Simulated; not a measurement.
# Bi_Cl in SrCl2 (Fm-3m), charge −2, part 2 of 2

Aim: the structure, spin and electronic states of Bi_Cl in SrCl2 (Fm-3m) with charge −2. The model is a cell of 48 host atoms with 1 Cl taken out and 1 Bi put in.

Plane-wave PAW DFT, PBE; relaxation and single points of a defect supercell at fixed charge in a uniform background.

So far: The starting structure; Geometry, PBE.

## Step 3: Single point

Level of this step: plane-wave PAW DFT, PBE; single point of a charged defect supercell on the structure relaxed with PBE.

This run also reports how far each state near the gap is spread.

qm2.point/input.yaml

```yaml
crystal:
  checkpoint: "../qm2.relax.run"
  host: checkpoint
total_charge: -2
basis:
  ecutwfc: 420
  xc_grid: 2
hamiltonian:
  xc: pbe
kpoints:
  mp_grid: { grid: [1, 1, 1] }
scf:
  occupations: { method: fermi_dirac, width: 0.01 }
  max_iter: 100
output:
  forces: true
  eigenvalues: true
  charged_corrections:
    epsilon: 2.88
    static_epsilon: 8.52
    defect_position: [0.5, 0.5, 0.25]
  eigenstates: { localisation: true }
  populations: true
  band_densities: [{ bands: [v1, v1] }, { bands: [c1, c1] }]
  write_density: true
  write_potential: true
  volumetric_format: npy
checkpoint:
  read: "../qm2.relax.run"
  write: "../qm2.point.run"
  compress: false
  write_wavefunctions: false
  write_every: 100000
```

Started as:

```console
dft run input.yaml --threads 4 --pin off --max-ram 6594MiB --backend cpu --events-out ev --progress --plain --runs-dir out
```

Numbers of over 12 decimals in the logs are rounded to 6 here.

Output:

```text
[...]
crystal.checkpoint: the structure is that of <dir>, a `relax` run, at its step 4: its result, under pbe at a charge of -2 e; 48 atoms read, 0 with a starting moment; crystal.structure_sha256 for this input is
[...]
Crystal: 48 atoms, lattice volume = 1394.925 Å³
Basis set: ecut = 420 eV, 27211 PW (Γ), exchange–correlation on 180×180×180 points (8 copies of the dense FFT grid, shifted against one another)
Bands: 245, of which v1, the nominal top of the filled ones, is band 197 counted from 1 (196 counted from 0)
Symmetry: 1 space group operations
[...]
k-points: 1
[...]
Stability of the state it starts from, as read at its close in the unpolarized treatment: not read negative (Ritz values of 1 − χ₀K, real part plus size of imaginary part, from 0.97 to 1.2, by its mixing steps under no symmetry)
[...]
iter 1 solved again at ethr=2.44e-12 eV; its pass at ethr=3.10e-3 eV (dr2=9.62e-9 eV) is discarded
[...]
SCF iter   2: F=-102669.714080 eV  HF=-102669.714080 eV  |F-HF|=9.08e-9  |Δ(HF+E_count)|=   2.60e-7  Δρ=3.67e-7  dr2=4.07e-9  ethr=2.38e-12  ⟨swp⟩=9.0  Hψ=1321  notcnv=0
SCF 1 converged in 2 iterations: F = -102669.714080 eV  dr2 = 4.07e-9
[...]
SCF converged after 2 iterations
Free energy (F): -102669.714080 eV
[...]
Internal energy: -102669.714080 eV  (E = F + TS)
E sigma→0 (E₀):  -102669.714080 eV
Fermi energy:    7.477599 eV
[...]
--- Forces (eV/Å), atoms counted from 1 ---
  atom   1  Sr     0.00061279     0.00094093     0.00023681
  atom   2  Sr    -0.00067035     0.00155925    -0.00050328
  [... 4 atoms left out ...]
  atom   7  Sr    -0.00521000     0.00486844     0.00287291
  [... 2 atoms left out ...]
  atom  10  Sr     0.00596908    -0.00289577     0.00528920
  atom  11  Sr     0.00546230     0.00649816    -0.00488204
  [... 4 atoms left out ...]
  atom  16  Sr    -0.00442190    -0.00450008    -0.00513889
  [... 10 atoms left out ...]
  atom  27  Bi    -0.00286300    -0.00171688     0.00090329
  [... 10 atoms left out ...]
  atom  38  Cl     0.00185900    -0.00150660    -0.00526841
  atom  39  Cl     0.00017192    -0.00405533    -0.00051301
  [... 2 atoms left out ...]
  atom  42  Cl    -0.00562821     0.00038770    -0.00103111
  [... 4 atoms left out ...]
  atom  47  Cl    -0.00061961     0.00386782     0.00075544
  atom  48  Cl     0.00132491    -0.00027131     0.00405875
  max |Σ_I F_I| component: 1.05e-5 eV/Å
--- Charged-cell corrections in eV (Makov–Payne, q = -2.000 e, ε = 2.880 of the electrons, 8.520 with the ions) ---
[...]
E_corr1          = +2.585070  (monopole, q²α_M/2εL)
  F Makov-Payne    = n/a  (the rows are of the electrons' constant alone; dft place-levels tells what screens the charge)
[...]
--- Band table (eV) ---
[...]
--- Löwdin populations: 48 sites ---
  site symbol       q [e]
     0     Sr      8.3563
     1     Sr      8.3563
  [... 4 atoms left out ...]
     6     Sr      8.3810
  [... 2 atoms left out ...]
     9     Sr      8.3811
    10     Sr      8.3812
  [... 4 atoms left out ...]
    15     Sr      8.3810
  [... 10 atoms left out ...]
    26     Bi     16.9496
  [... 10 atoms left out ...]
    37     Cl      7.7293
    38     Cl      7.7292
  [... 2 atoms left out ...]
    41     Cl      7.7292
  [... 4 atoms left out ...]
    46     Cl      7.7293
    47     Cl      7.7293
  spilling = 0.008821 (of n_electrons = 394.000000)
--- Band densities, each state counted as filled ---
  window                                       electrons  max residual (eV)  cut levels
  bands: [v1, v1]                               2.000000             1.7e-9           1
  bands: [c1, c1]                               2.000000             4.9e-5           0
```

Elapsed: 6.8 s, on 4 threads of Arm Neoverse V2, shared host; peak memory 1.4 GiB.

From eigenstates.tsv, first k-point; energies on the run's zero. The participation number counts the atoms that a state is spread over, of 48; bands count from 0.

| spin | band | energy (eV) | occupation | participation | largest share on | share |
| --- | --- | --- | --- | --- | --- | --- |
| both | 191 | 2.918 | 2.00 | 27.5 | Cl19 | 0.07 |
| both | 192 | 2.919 | 2.00 | 26.7 | Cl25 | 0.08 |
| both | 193 | 2.919 | 2.00 | 27.9 | Cl19 | 0.06 |
| both | 194 | 6.724 | 2.00 | 2.8 | Bi27 | 0.58 |
| both | 195 | 6.725 | 2.00 | 2.8 | Bi27 | 0.58 |
| both | 196 | 6.725 | 2.00 | 2.8 | Bi27 | 0.58 |
| both | 197 | 8.219 | 0.00 | 46.8 | Cl34 | 0.03 |
| both | 198 | 8.467 | 0.00 | 40.7 | Sr13 | 0.04 |
| both | 199 | 8.468 | 0.00 | 41.7 | Sr5 | 0.04 |
| both | 200 | 8.468 | 0.00 | 40.7 | Sr1 | 0.04 |
| both | 201 | 9.035 | 0.00 | 27.7 | Sr1 | 0.07 |

Under PBE at the zone centre alone, the highest filled state is spread over 3 of 48 atoms, and the lowest empty one, 1.49 eV above it, is spread over 47 of 48 atoms.

Valence electrons by atom (Löwdin), nearest atoms first, with the excess over far atoms of the same element, which can also hold differences between inequivalent host sites (the log counts sites from 0):

| atom | distance from the centre (Å) | electrons | excess |
| --- | --- | --- | --- |
| Bi27 | 0.01 | 16.950 | - |
| Sr11 | 3.06 | 8.381 | 0.025 |
| Sr10 | 3.06 | 8.381 | 0.025 |
| Sr16 | 3.06 | 8.381 | 0.025 |
| Sr7 | 3.06 | 8.381 | 0.025 |
| Cl42 | 3.76 | 7.729 | -0.007 |
| Cl48 | 3.76 | 7.729 | -0.007 |
| Cl39 | 3.76 | 7.729 | -0.007 |

Smooth density of the highest filled band in the ac plane at fractional y = 0.500, through the centre, with atoms of Sr and Cl and Bi within 0.45 Å of it.

Ten steps, logarithmic in the rise over the least value, from '0' (0.000 Å⁻³) to '9' (0.067 Å⁻³), each cell a mean:
```
0000134535410135565310000000000000
0001245521100135675310000000000000
0000233210000124443100000000000000
0000011100000011110000000000000000
2320000000000000122100000000000000
1320000000000002221000000000000011
1000000000000000121000000000000133
1000000000000001221000000011100122
0000000000000000100000000122210000
0000000000000000000000000134432100
0000000000000000001110002246542100
0000000000000001122221025534321100
0000000000000123344443125652100000
0000000000012345566665312220000000
0000000000023567788887642110000000
0000011111235788999998764321000000
0210134435457899888999764321000011
1310257646368998898898764310000232
2201356555479997888998653210001220
1001344443578999999987542100000000
0000111102467899999875431000000000
0000000000245778887643210000000000
0000001344313455444421000000000000
0000001456510124555410000000000000
```
Columns run along a (12.2 Å), rows up along c (12.2 Å). Atoms in or near the plane, at fractional coordinates: Sr at (0.00, 0.50), Sr at (0.25, 0.25), Sr at (0.50, 0.00), Sr at (0.75, 0.75), Cl at (0.00, 0.75), Cl at (0.25, 0.50), Bi at (0.50, 0.25), Cl at (0.75, 0.00), Cl at (0.99, 0.25), Cl at (0.23, 0.98), Cl at (0.50, 0.74), Cl at (0.77, 0.52).

Smooth density of the lowest empty band in the ac plane at fractional y = 0.500, through the centre, with atoms of Sr and Cl and Bi within 0.45 Å of it.

Ten even steps from '0' (-0.57 × 1e-3 Å⁻³) to '9' (7.61 × 1e-3 Å⁻³), each cell a mean:
```
4332114533112211794121125673023444
3321014421123311331121113321133444
2211000112333321111122111011234433
1100011223343321100112221111234321
4520122334443211233101211331133112
4730133444433203556201114872121135
5311334444432114555112113641111167
1123344443332102331122211111110123
1234443332222111111223221100000001
1223332111111122222222211112100111
2211211255311122222222111356300111
8621103756511222222221103435200126
6311103655211222222211003432011125
1122101111112222111111000101122111
1222211112222211100000001112223222
1111122211221100011100011122222211
4310111121100001212210011222222113
4620103873210012001210112222221155
5311113642100122012100112222210265
1112211111100012221001122222211112
2233333221110001100011222211111111
3334433211000000000112221100112233
4443321111101110121122211343112344
4433211334201111243012114456112344
```
Columns run along a (12.2 Å), rows up along c (12.2 Å). Atoms in or near the plane, at fractional coordinates: Sr at (0.00, 0.50), Sr at (0.25, 0.25), Sr at (0.50, 0.00), Sr at (0.75, 0.75), Cl at (0.00, 0.75), Cl at (0.25, 0.50), Bi at (0.50, 0.25), Cl at (0.75, 0.00), Cl at (0.99, 0.25), Cl at (0.23, 0.98), Cl at (0.50, 0.74), Cl at (0.77, 0.52).

Electrostatic potential energy in the ac plane at fractional y = 0.500, through the centre, with atoms of Sr and Cl and Bi within 0.45 Å of it. With pseudopotentials it is smooth inside the atoms' cores, unlike the true potential.

Ten even steps from '0' (-84 eV) to '9' (11 eV), each cell a mean:
```
9999985335899972003799974447999999
9999987668999986568999987789999999
9999999999999999999999999999999999
9999999999999999999999999888899999
6689999999999999877899987435789997
3479999999999997434799871002799964
4689999999999985445899850015899864
8999999999999997778999875578999987
9999999999999999999999998999999999
8889999999999999999999999988999998
3368999866799999999999998645799985
0058997533689999999999996434799830
0379997445899999999999996557998720
7899998778999999999999999999999865
9999999999999999999999999999999988
9999999988889999988899999999999999
6689998642589998533689999999999987
3589986100279984000589999999999853
4799985001689973003799999999999854
8999987667899986568999999999999987
9999999999999999999999999999999999
9999999999999999988899999999999999
9999999877999998533689998767899999
9999997544799984000589985335899999
```
Columns run along a (12.2 Å; values clipped at the 3rd and 97th percentile), rows up along c (12.2 Å). Atoms in or near the plane, at fractional coordinates: Sr at (0.00, 0.50), Sr at (0.25, 0.25), Sr at (0.50, 0.00), Sr at (0.75, 0.75), Cl at (0.00, 0.75), Cl at (0.25, 0.50), Bi at (0.50, 0.25), Cl at (0.75, 0.00), Cl at (0.99, 0.25), Cl at (0.23, 0.98), Cl at (0.50, 0.74), Cl at (0.77, 0.52).

From the caveats of place-levels on the PBE run of this state at the zone centre alone, each cut to its opening words:

- charge −2: how wide its charge is, is not read beside other atoms or cores, and a band state would take no correction
- charge −2: its only k-point is the zone centre, where a defect's energies can be off by tenths of an eV or more
- charge −2: its alignment with the host at atomic sites is doubtful: the mean over the far sites moves by +0.0761 eV from their farther parts to their nearer, more than [...]

## Step 4: Outcome

```yaml
charge: −2
total_moment: none, the run has no spin polarisation
energy_gained_in_the_first_finished_relaxation_of_this_state_as_set_up: 1.23 eV, from the randomly displaced start
largest_displacement_from_the_ideal_sites: 0.24 Å
neighbours_of_bi27: Sr 3.06, Sr 3.06, Sr 3.06, Sr 3.06, Cl 3.76, Cl 3.76, Cl 3.76, Cl 3.76, Cl 3.76, Cl 3.76 Å
correction_by_place_levels_image_charge_and_alignment_pbe: 0.59 eV
move_of_bi27_off_its_site: 0.01 Å
highest_filled_state_at_the_first_k_point: spread over 3 of 48 atoms
lowest_empty_state_at_the_first_k_point: 1.49 eV above it, spread over 47 of 48 atoms
```

At charge −2 the cell relaxes by 1.23 eV from its start (a figure that depends in part on that start) in its first finished relaxation; after the last one (PBE) atoms stand up to 0.24 Å from the ideal sites; at the first k-point the highest filled state is spread over 3 of 48 atoms and the lowest empty one lies 1.49 eV above it. place-levels (PBE) holds charge −2 at 0 μB, and puts (−1/−2) at 4.31 eV above the valence top, with a gap of 5.24 eV. The energy fell by 1.228 eV from the randomly displaced start; against the sites as typed, Cl44 ends farthest off, by 0.24 Å. Limits: sampling at the zone centre alone can move energies of charged and open-shell states by tenths of an eV or more in cells of this size; PBE makes the gap too small and tends to spread out bound carriers; spin–orbit coupling, which can matter with heavy atoms, is left out.

[Logs are printed without paths, hosts, clocks, repeated set-up lines and the standing remarks that a program may print on its own settings, such as how far it seeks lower states.]

[Hosts, paths, dates, database ids (printed as entryN), source tags and the programs' standing remarks are cut or masked in the printed files.]

[A defect's name tells the site on which it was built; relaxed atoms can leave that site.]

[For some hosts the program warned that the k-mesh of the response run may be too coarse for force constants and the static dielectric constant; such warnings are not shown here.]
